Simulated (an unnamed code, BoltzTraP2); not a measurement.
**CaS (Oldhamite): band edges, effective masses and transport**

How do electrons and holes move in CaS (Oldhamite)? Find the band edges, their curvature and the transport coefficients against doping.

Method: DFT PBE, scalar-relativistic, plane waves, PAW, in the unnamed code.

The database entry behind the starting cell differs from later determinations by our own check (0.1 to 0.3 % short, probably kX units), so it need not match the best structure at ambient conditions.

### Step 1. The structure

The structure is cubic, space group Fm-3m (No. 225). Conventional cell: a = 5.686 Å, b = 5.686 Å, c = 5.686 Å, α = 90.00°, β = 90.00°, γ = 90.00°. Nearest to Ca lie 6 S at 2.84 Å. Nearest to S lie 6 Ca at 2.84 Å. Farther neighbours and most contacts between anions are not listed.

### Step 2. A first look on a coarse mesh

A coarse mesh with broad smearing shows cheaply whether there is a gap and how far the cell is from rest. The later settings follow from it.

input.yaml

```yaml
crystal:
  lattice:
    - [0.0, 2.843, 2.843]
    - [2.843, 0.0, 2.843]
    - [2.843, 2.843, 0.0]
  atoms:
    - { symbol: Ca, position: [0.0, 0.0, 0.0] }
    - { symbol: S, position: [0.5, 0.5, 0.5] }
kpoints:
  mp_grid: { grid: [6, 6, 6] }
hamiltonian:
  xc: pbe
scf:
  occupations: { method: gaussian, width: 0.05 }
output:
  forces: true
  stress: true
  eigenvalues: true
```

Launch:

```console
> dft run input.yaml --threads 2 --pin off --max-ram 5120MiB --backend cpu --events-out ev --progress --plain --runs-dir out
```

Numbers of over 12 decimals in the logs are rounded to 6 here.

The program printed:

```text
Engine: dft, x86_64-unknown-linux-gnu
Pseudopotentials: kind: paw
Pseudopotential: Ca, paw, valence charge 10, recommended cutoff 420 eV (normal), Ca.paw
Pseudopotential: S, paw, valence charge 6, recommended cutoff 420 eV (normal), S.paw
Functional definition: PBE
  parameter kappa = 0.804
  parameter beta = 0.066725
  exchange = pbe_x(kappa = kappa, mu = beta*pi^2/3)
  correlation = pbe_c(beta = beta)
Crystal: 2 atoms, lattice volume = 45.958 Å³
Basis set: ecut = 420 eV, 893 PW (Γ), exchange–correlation on 54×54×54 points (8 copies of the dense FFT grid, shifted against one another)
Bands: 12, of which v1, the nominal top of the filled ones, is band 8 counted from 1 (7 counted from 0)
Symmetry: 48 space group operations
Space group: Fm-3m (ITA 225), of the structure as read, at distance tolerance 3.6e-5 Å
k-points: 16 of 216
Non-local potential: Ca, projectors of the file, l = 0: 3, l = 1: 2, l = 2: 2
Non-local potential: S, projectors of the file, l = 0: 2, l = 1: 2, l = 2: 2
PAW form: soft (Blöchl's): semilocal exchange-correlation on the pseudo side does not see the compensation charge
PAW one-centre angular grid: Ca, 110 points (default); XC on 64 Gauss nodes
PAW one-centre angular grid: S, 110 points (default); XC on 64 Gauss nodes
Initial density: superposition of atomic densities (neutral atoms: chi_scale 0, normalization atom), corrected by the library's trained network
Initial wavefunctions: pseudopotential atomic-orbital guess
Functional: x = pbe(κ = 0.804, μ = 0.219515), c = pbe(β = 0.066725)
SCF iter   1: F=—  HF=-2723.259971 eV  |F-HF|=—  |Δ(HF+E_count)|=         —  Δρ=3.60e-4  dr2=3.63e-5  ethr=1.77e-3  ⟨swp⟩=6.9  Hψ=1326  notcnv=0
preconditioner: auto → none  [insulator: Δε(μ)=2.346 eV  Ē_g=16.334 eV  σ=0.050 eV  W_gap=1.00  n_scr=14 (ndim 8)  ℏωp=20.5 eV  f_vac=0.000  D(μ)=0.00/eV (n_scr^D=0)  ε∞_Penn≈2.6]
SCF iter   2: F=—  HF=-2723.260023 eV  |F-HF|=—  |Δ(HF+E_count)|=   5.22e-5  Δρ=3.05e-4  dr2=6.73e-5  ethr=2.27e-7  ⟨swp⟩=3.0  Hψ=494  notcnv=0
SCF iter   3: F=—  HF=-2723.260019 eV  |F-HF|=—  |Δ(HF+E_count)|=   4.32e-6  Δρ=9.96e-5  dr2=2.41e-6  ethr=2.27e-7  ⟨swp⟩=2.9  Hψ=309  notcnv=0
SCF iter   4: F=—  HF=-2723.260033 eV  |F-HF|=—  |Δ(HF+E_count)|=   1.37e-5  Δρ=3.95e-5  dr2=5.18e-7  ethr=1.51e-8  ⟨swp⟩=2.0  Hψ=307  notcnv=0
SCF iter   5: F=—  HF=-2723.260035 eV  |F-HF|=—  |Δ(HF+E_count)|=   1.64e-6  Δρ=1.50e-5  dr2=1.49e-7  ethr=3.24e-9  ⟨swp⟩=2.4  Hψ=278  notcnv=0
SCF iter   6: F=-2723.260035 eV  HF=-2723.260035 eV  |F-HF|=1.50e-8  |Δ(HF+E_count)|=   1.81e-8  Δρ=5.02e-6  dr2=1.89e-8  ethr=6.25e-10  ⟨swp⟩=4.1  Hψ=598  notcnv=0
SCF 1 converged in 6 iterations: F = -2723.260035 eV  dr2 = 1.89e-8
  greatest PAW one-centre occupation: 0.995 electrons in one spin orbital (limit 2), on the Ca atom at site 0 (counted from 0), in its partial waves of l = 0
SCF converged after 6 iterations
Free energy (F): -2723.260035 eV
Harris-Foulkes:  -2723.260035 eV  (|F-HF|=1.50e-8)
Internal energy: -2723.260035 eV  (E = F + TS)
E sigma→0 (E₀):  -2723.260035 eV
Fermi energy:    7.194151 eV
--- Per-component energies (eV) ---
  E_band       = -133.789971
  E_kinetic    = 386.708687
  E_local      = -821.695574  (includes V_loc(G=0)·N_el)
  E_nonlocal   = 91.688315
  E_hartree    = 269.950498
  E_xc         = -236.101013
  E_vxc        = -260.928180  (∫ρ·V_xc dr)
  E_paw        = -1458.676853  (= ΣΔE_a)
  E_vpaw       = -69.465998  (= ΣTr[D̂ρ^β])
  E_aug_tail   = -0.000004  (compensation charges beyond the density's cutoff)
  E_ewald      = -955.134092
  E_smearing   = -0.000000  (= −TS)
  E_closure    = 0.000000  (closes the sum)
  Σ components = -2723.260035   (vs F -2723.260035, Δ=0.00e0)
--- Forces (eV/Å), atoms counted from 1 ---
  atom   1  Ca    -0.00000000     0.00000000     0.00000000
  atom   2  S      0.00000000    -0.00000000     0.00000000
  max |Σ_I F_I| component: 3.42e-30 eV/Å
--- Stress (GPa, compression-positive) ---
        0.802220       0.000000       0.000000
       -0.000000       0.802220       0.000000
       -0.000000      -0.000000       0.802220
  P = ⅓ Tr σ = 0.8022 GPa (8.022 kbar)
--- Band table (eV; the first three rows and the last of 16) ---
  k-point 0: bands = [... 4 lower, -5.3166, 6.0186, 6.0186, 6.0186, 10.1815, 10.1815, 10.1815, 10.2025]
  k-point 1: bands = [... 4 lower, -5.1297, 4.9730, 5.6500, 5.6500, 10.1966, 10.5715, 10.5715, 11.4280]
  k-point 2: bands = [... 4 lower, -4.7243, 3.5218, 5.0876, 5.0876, 10.5597, 11.5045, 11.5045, 12.7129]
  k-point 15: bands = [... 4 lower, -4.6014, 3.9521, 4.6092, 4.6324, 9.6893, 11.9279, 11.9346, 12.5588]
```

Run time: 8.2 s. Hardware: 2 threads of Intel Xeon Platinum 8259CL at 2.50GHz (Skylake/Cascade Lake), shared host; peak memory 0.33 GiB.

Numbers from this step:

- free energy: -2723.2600 eV
- pressure: 0.8022 GPa
- energy per atom: -1361.6300 eV
- volume per atom: 22.98 Å³
- VBM k: 0, 0, 0
- CBM k: 0, -0.5, -0.5
- gap on the ground-state mesh: 2.351 eV
- direct gap on the ground-state mesh: 3.160 eV

The cell starts near rest (0.8 GPa), and the mesh shows a gap of 2.35 eV.

### Step 3. The cell as tabulated

The cell keeps its given size, so that the results do not carry the functional's error in volume. Symmetry or small forces leave the ions in place.

input.yaml, the sections that differ from step 2:

```yaml
kpoints:
  mp_grid: { grid: [8, 8, 8] }
scf:
  occupations: { method: gaussian, width: 0.02 }
output:
  forces: true
  stress: true
  eigenvalues: true
  populations: true
  write_density: true
  write_potential: true
  elf: true
  volumetric_format: npy
# crystal, hamiltonian: as in step 2
```

The program printed:

```text
[...]
Crystal: 2 atoms, lattice volume = 45.958 Å³
Basis set: ecut = 420 eV, 893 PW (Γ), exchange–correlation on 54×54×54 points (8 copies of the dense FFT grid, shifted against one another)
Bands: 12, of which v1, the nominal top of the filled ones, is band 8 counted from 1 (7 counted from 0)
Symmetry: 48 space group operations
[...]
k-points: 29 of 512
[...]
SCF iter   1: F=—  HF=-2723.260656 eV  |F-HF|=—  |Δ(HF+E_count)|=         —  Δρ=3.79e-4  dr2=4.14e-5  ethr=1.77e-3  ⟨swp⟩=7.5  Hψ=2491  notcnv=0
[...]
SCF iter   6: F=-2723.260535 eV  HF=-2723.260535 eV  |F-HF|=3.26e-8  |Δ(HF+E_count)|=   1.64e-8  Δρ=7.24e-6  dr2=4.03e-8  ethr=6.25e-10  ⟨swp⟩=8.3  Hψ=1793  notcnv=0
SCF 1 converged in 6 iterations: F = -2723.260535 eV  dr2 = 4.03e-8
[...]
SCF converged after 6 iterations
Free energy (F): -2723.260535 eV
[...]
Internal energy: -2723.260535 eV  (E = F + TS)
E sigma→0 (E₀):  -2723.260535 eV
Fermi energy:    7.193750 eV
[...]
--- Stress (GPa, compression-positive) ---
        0.795374      -0.000000      -0.000000
       -0.000000       0.795374       0.000000
        0.000000      -0.000000       0.795374
  P = ⅓ Tr σ = 0.7954 GPa (7.954 kbar)
--- Band table (eV; the first three rows and the last of 29) ---
  k-point 0: bands = [... 4 lower, -5.3174, 6.0179, 6.0179, 6.0179, 10.1815, 10.1815, 10.1815, 10.2021]
  k-point 1: bands = [... 4 lower, -5.2090, 5.3567, 5.7919, 5.7919, 10.1804, 10.4106, 10.4106, 10.9703]
  k-point 2: bands = [... 4 lower, -4.9339, 4.1895, 5.3470, 5.3470, 10.3071, 10.9919, 10.9919, 12.2031]
  k-point 28: bands = [... 4 lower, -4.5724, 4.2302, 4.2302, 4.4634, 10.8474, 10.8474, 12.0245, 12.4591]
--- Löwdin populations: 2 sites ---
  site symbol       q [e]
     0     Ca      8.4336
     1      S      7.2913
  spilling = 0.017191 (of n_electrons = 16.000000)
```

The job ended after 0.81 s (2 threads; peak memory 0.36 GiB).

This step gave:

```yaml
free_energy: -2723.2605 eV
pressure: 0.7954 GPa
energy_per_atom: -1361.6303 eV
gap_on_the_ground_state_mesh: 2.352 eV
direct_gap_on_the_ground_state_mesh: 3.161 eV
```

Valence density in the ac plane of the conventional cell at fractional y = 0.000, with atoms of Ca and S within 0.2 Å of it. It is the smooth field of the valence electrons, not physical close to the nuclei.

Values in e/Å³, 16 rows by 16 columns, each cell a mean:
```
5.7 3.5 1.0 0.2 0.2 0.5 1.0 0.9 0.6 1.1 0.8 0.3 0.2 0.4 2.1 5.0
2.5 1.4 0.4 0.1 0.2 0.4 0.7 1.0 1.1 0.9 0.5 0.2 0.1 0.2 0.8 2.1
0.5 0.3 0.1 0.1 0.1 0.2 0.4 0.5 0.6 0.5 0.3 0.1 0.1 0.1 0.2 0.4
0.2 0.1 0.1 0.1 0.1 0.1 0.2 0.2 0.2 0.2 0.1 0.1 0.1 0.1 0.1 0.2
0.4 0.3 0.2 0.1 0.1 0.1 0.1 0.2 0.2 0.2 0.1 0.1 0.1 0.1 0.2 0.3
0.9 0.7 0.4 0.2 0.1 0.1 0.4 1.0 1.2 0.6 0.2 0.1 0.1 0.3 0.5 0.8
1.0 1.0 0.7 0.3 0.1 0.3 1.4 3.5 4.1 2.4 0.6 0.2 0.2 0.5 0.9 1.1
0.3 1.0 0.9 0.4 0.2 0.5 2.5 5.7 6.5 4.1 1.2 0.2 0.2 0.6 1.1 0.6
0.6 1.1 0.8 0.3 0.2 0.4 2.1 5.0 5.7 3.5 1.0 0.2 0.2 0.5 1.0 0.9
1.1 0.9 0.5 0.2 0.1 0.2 0.8 2.1 2.5 1.4 0.4 0.1 0.2 0.4 0.7 1.0
0.6 0.5 0.3 0.1 0.1 0.1 0.2 0.4 0.5 0.3 0.1 0.1 0.1 0.2 0.4 0.5
0.2 0.2 0.1 0.1 0.1 0.1 0.1 0.2 0.2 0.1 0.1 0.1 0.1 0.1 0.2 0.2
0.2 0.2 0.1 0.1 0.1 0.1 0.2 0.3 0.4 0.3 0.2 0.1 0.1 0.1 0.1 0.2
1.2 0.6 0.2 0.1 0.1 0.3 0.5 0.8 0.9 0.7 0.4 0.2 0.1 0.1 0.4 1.0
4.1 2.4 0.6 0.2 0.2 0.5 0.9 1.1 1.0 1.0 0.7 0.3 0.1 0.3 1.4 3.5
6.5 4.1 1.2 0.2 0.2 0.6 1.1 0.6 0.3 1.0 0.9 0.4 0.2 0.5 2.5 5.7
```
Columns run along a (5.7 Å), rows up along c (5.7 Å), edges of the conventional cell, whose origin can differ from the input's. Atoms in or near the plane, at fractional coordinates: Ca at (0.00, 0.00), Ca at (0.50, 0.50), S at (0.50, 0.00), S at (0.00, 0.50).

Electrostatic potential energy in the ac plane of the conventional cell at fractional y = 0.000, with atoms of Ca and S within 0.2 Å of it. With pseudopotentials it is smooth inside the atoms' cores, unlike the true potential.

Values in eV, 16 rows by 16 columns, each cell a mean:
```
-54 -40 -12   3   7   2 -21 -28 -25 -28  -7   6   6  -3 -26 -51
-31 -18  -3   5   8   7  -5 -21 -24 -13   3   8   7   2 -10 -26
 -4   0   5   8   9   9   7   2   0   4   8  10   9   6   2  -3
  6   7   8   9  10   9   8   7   7   8   9  10  10   9   7   6
  6   7   9  10   9   8   5   3   3   4   7   9  10  10   8   6
-10  -2   6   9   8   5  -3 -12 -15  -7   2   7   9   8   3  -7
-29 -23  -2   7   7   0 -18 -40 -45 -29  -7   4   8   4 -13 -28
-20 -29 -10   6   6  -4 -31 -54 -55 -45 -15   3   7   0 -24 -25
-25 -28  -7   6   6  -3 -26 -51 -54 -40 -12   3   7   2 -21 -28
-24 -13   3   8   7   2 -10 -26 -31 -18  -3   5   8   7  -5 -21
  0   4   8  10   9   6   2  -3  -4   0   5   8   9   9   7   2
  7   8   9  10  10   9   7   6   6   7   8   9  10   9   8   7
  3   4   7   9  10  10   8   6   6   7   9  10   9   8   5   3
-15  -7   2   7   9   8   3  -7 -10  -2   6   9   8   5  -3 -12
-45 -29  -7   4   8   4 -13 -28 -29 -23  -2   7   7   0 -18 -40
-55 -45 -15   3   7   0 -24 -25 -20 -29 -10   6   6  -4 -31 -54
```
Columns run along a (5.7 Å; values clipped at the 3rd and 97th percentile), rows up along c (5.7 Å), edges of the conventional cell, whose origin can differ from the input's. Atoms in or near the plane, at fractional coordinates: Ca at (0.00, 0.00), Ca at (0.50, 0.50), S at (0.50, 0.00), S at (0.00, 0.50).

ELF in the ac plane of the conventional cell at fractional y = 0.000, with atoms of Ca and S within 0.2 Å of it. It is the smooth field of the valence electrons, not physical close to the nuclei.

Ten even steps from '_' (0.05) to '@' (0.85), each cell a mean:
```
@@@@**..++@@@@==::##@@%%::--@@@@
@@%%--__==@@@@@@%%@@@@##....**@@
==::____--##@@@@@@@@%%++____..--
::....__..--==++++++--..____..::
%%##**--______......____..++##%%
@@@@@@**..__--**##++..__--%%@@@@
**%%@@##..::%%@@@@@@++..++@@@@##
__**@@%%::==@@@@@@@@##..++@@%%::
::##@@%%::--@@@@@@@@**..++@@@@==
%%@@@@##....**@@@@%%--__==@@@@@@
@@@@%%++____..--==::____--##@@@@
++++--..____..::::....__..--==++
....____..++##%%%%##**--______..
##++..__--%%@@@@@@@@@@**..__--**
@@@@++..++@@@@##**%%@@##..::%%@@
@@@@##..++@@%%::__**@@%%::==@@@@
```
Columns run along a (5.7 Å), rows up along c (5.7 Å), edges of the conventional cell, whose origin can differ from the input's. Atoms in or near the plane, at fractional coordinates: Ca at (0.00, 0.00), Ca at (0.50, 0.50), S at (0.50, 0.00), S at (0.00, 0.50).

### Step 4. Bands over the whole zone

Transport needs the bands over the whole zone. They are solved at fixed density on 20×20×20 points, with empty bands.

input.yaml, the sections that differ from step 3:

```yaml
kpoints:
  mp_grid: { grid: [8, 8, 8] }
  band_path:
    path:
      - [[0.0, 0.0, 0.0], [0.5, 0.0, 0.5], [0.625, 0.25, 0.625]]
      - [[0.375, 0.375, 0.75], [0.0, 0.0, 0.0], [0.5, 0.5, 0.5], [0.5, 0.25, 0.75], [0.5, 0.0, 0.5]]
    npoints: 8
scf:
  occupations: { method: gaussian, width: 0.01 }
  n_extra_bands: 8
output:
  eigenvalues: true
  boltztrap: { nscf_kmesh: [20, 20, 20] }
checkpoint:
  read: start.run
  write: ck
  compress: false
  write_wavefunctions: false
  write_every: 100000
# crystal, hamiltonian: as in step 3
```

The program printed:

```text
Warning: checkpoint.read: basis.xc_grid differs: saved 2, current 1 (points along each axis for each point of the dense box; where the key is left out runs that use forces, runs that use the stress, dielectric runs by a finite field, finite-displacement phonons, runs of phonons.displacement_patterns under a GGA or a meta-GGA, phonons by method: dfpt, dielectric runs by the response, runs on support functions, runs on [...]
[...]
Crystal: 2 atoms, lattice volume = 45.958 Å³
Basis set: ecut = 420 eV, 893 PW (Γ)
Bands: 16, of which v1, the nominal top of the filled ones, is band 8 counted from 1 (7 counted from 0)
Symmetry: 48 space group operations
[...]
k-points: 29 of 512
[...]
iter 1 solved again at ethr=8.67e-7 eV; its pass at ethr=3.10e-3 eV (dr2=1.39e-4 eV) is discarded
SCF iter   1: F=—  HF=-2723.260542 eV  |F-HF|=—  |Δ(HF+E_count)|=         —  Δρ=1.13e-5  dr2=8.38e-8  ethr=8.67e-7  ⟨swp⟩=3.0  Hψ=4215  notcnv=0
eigensolver tolerance schedule: the retry pair's looser diagonalisation over-reported the residual by 1653.46 of it (diagonalisation noise at 0.86 of the residual, at the tolerance the schedule requests for it); recorded, not acted on — ethr = c·dr2/N_el stays at c = 1.0e-1
[...]
SCF iter   2: F=—  HF=-2723.260542 eV  |F-HF|=—  |Δ(HF+E_count)|=   7.33e-7  Δρ=6.02e-6  dr2=2.65e-8  ethr=5.24e-10  ⟨swp⟩=4.0  Hψ=1702  notcnv=0
SCF iter   3: F=-2723.260542 eV  HF=-2723.260542 eV  |F-HF|=5.43e-10  |Δ(HF+E_count)|=   7.38e-9  Δρ=1.85e-6  dr2=1.82e-9  ethr=1.65e-10  ⟨swp⟩=1.0  Hψ=1126  notcnv=0
SCF 1 converged in 3 iterations: F = -2723.260542 eV  dr2 = 1.82e-9
[...]
NSCF: frozen V_eff on 50 k-points
[...]
SCF converged after 3 iterations
Free energy (F): -2723.260542 eV
[...]
Internal energy: -2723.260542 eV  (E = F + TS)
E sigma→0 (E₀):  -2723.260542 eV
Fermi energy:    7.193797 eV
[...]
--- Band table (eV; the first three rows and the last of 29) ---
  k-point 0: bands = [... 4 lower, -5.3173, 6.0180, 6.0180, 6.0180, 10.1814, 10.1814, 10.1814, 10.2022, ... 4 higher]
  k-point 1: bands = [... 4 lower, -5.2089, 5.3568, 5.7920, 5.7920, 10.1803, 10.4105, 10.4105, 10.9703, ... 4 higher]
  k-point 2: bands = [... 4 lower, -4.9337, 4.1896, 5.3471, 5.3471, 10.3070, 10.9918, 10.9918, 12.2030, ... 4 higher]
  k-point 28: bands = [... 4 lower, -4.5723, 4.2303, 4.2303, 4.4635, 10.8474, 10.8474, 12.0244, 12.4590, ... 4 higher]
```

The job ended after 3.1 s (2 threads; peak memory 0.39 GiB; 5.9 s of CPU time).

The electronic bands at the labelled points (eV, zero at the Fermi level of the run; v1 is the highest filled band, c1 the lowest empty one):

```csv
point,v3,v2,v1,c1,c2,c3,c4
Γ,-1.18,-1.18,-1.18,2.99,2.99,2.99,3.01
halfway,-3.15,-1.71,-1.71,1.93,3.98,4.04,4.73
X,-3.46,-1.99,-1.99,1.18,4.43,4.87,5.62
halfway,-3.40,-2.36,-2.05,1.59,4.70,5.23,5.51
U,-3.22,-3.05,-2.20,2.50,5.14,5.26,5.27
jump to K,-3.22,-3.05,-2.20,2.50,5.14,5.26,5.27
halfway,-3.28,-2.07,-2.06,3.45,3.78,4.08,4.67
Γ,-1.18,-1.18,-1.18,2.99,2.99,2.99,3.01
halfway,-3.00,-1.85,-1.85,3.11,3.80,3.80,5.01
L,-4.28,-2.34,-2.34,4.05,4.90,5.03,5.03
halfway,-3.81,-2.68,-2.35,3.81,4.13,5.28,5.60
W,-2.96,-2.96,-2.73,3.65,3.65,4.83,5.26
halfway,-3.34,-2.38,-2.38,1.98,4.66,5.15,5.43
X,-3.46,-1.99,-1.99,1.18,4.43,4.87,5.62
```

The electronic bands as a text plot (rows in eV, shown from -4.3 to 3.6 only):

```
    3.4 |+ ++              +    ++++++++   + +++
    3.1 |++                      ++++++++++++              +
    2.8 | +++                                               +
    2.4 |    +            +
    2.1 |                +                                   +
    1.8 |     ++++      +                                     +
    1.5 |         +   ++                                       +
    1.1 |          +++                                          +
    0.8 |
    0.5 |
    0.1 |
   -0.2 |
   -0.5 |
   -0.8 |
   -1.2 |**                          ****
   -1.5 | ****                     ***  ****
   -1.8 |     ********           **      ** *
   -2.2 |  **         ***********  **        ****             ***
   -2.5 |              **     **           *     *********  **
   -2.8 |    *           *  **   **                   *******
   -3.1 |     **         ***    *           *            * **
   -3.5 |       *********  *  **             **        **    ****
   -3.8 |                   **                 *      *
   -4.1 |                                       ******
         Γ           X  U|K            Γ         L        W     X
```

On this path the gap is indirect, 2.35 eV, with the valence top at Γ and the conduction bottom at X. The least direct gap is 3.16 eV.

(Part 1 of 2 ends here.)

[Launcher and loader lines and one remark on files are left out of these logs.]

[Logs are printed without paths, hosts, clocks, repeated set-up lines and the standing remarks that a program may print on its own settings, such as how far it seeks lower states.]

[Hosts, paths, dates, database ids (printed as entryN), source tags and the programs' standing remarks are cut or masked in the printed files.]
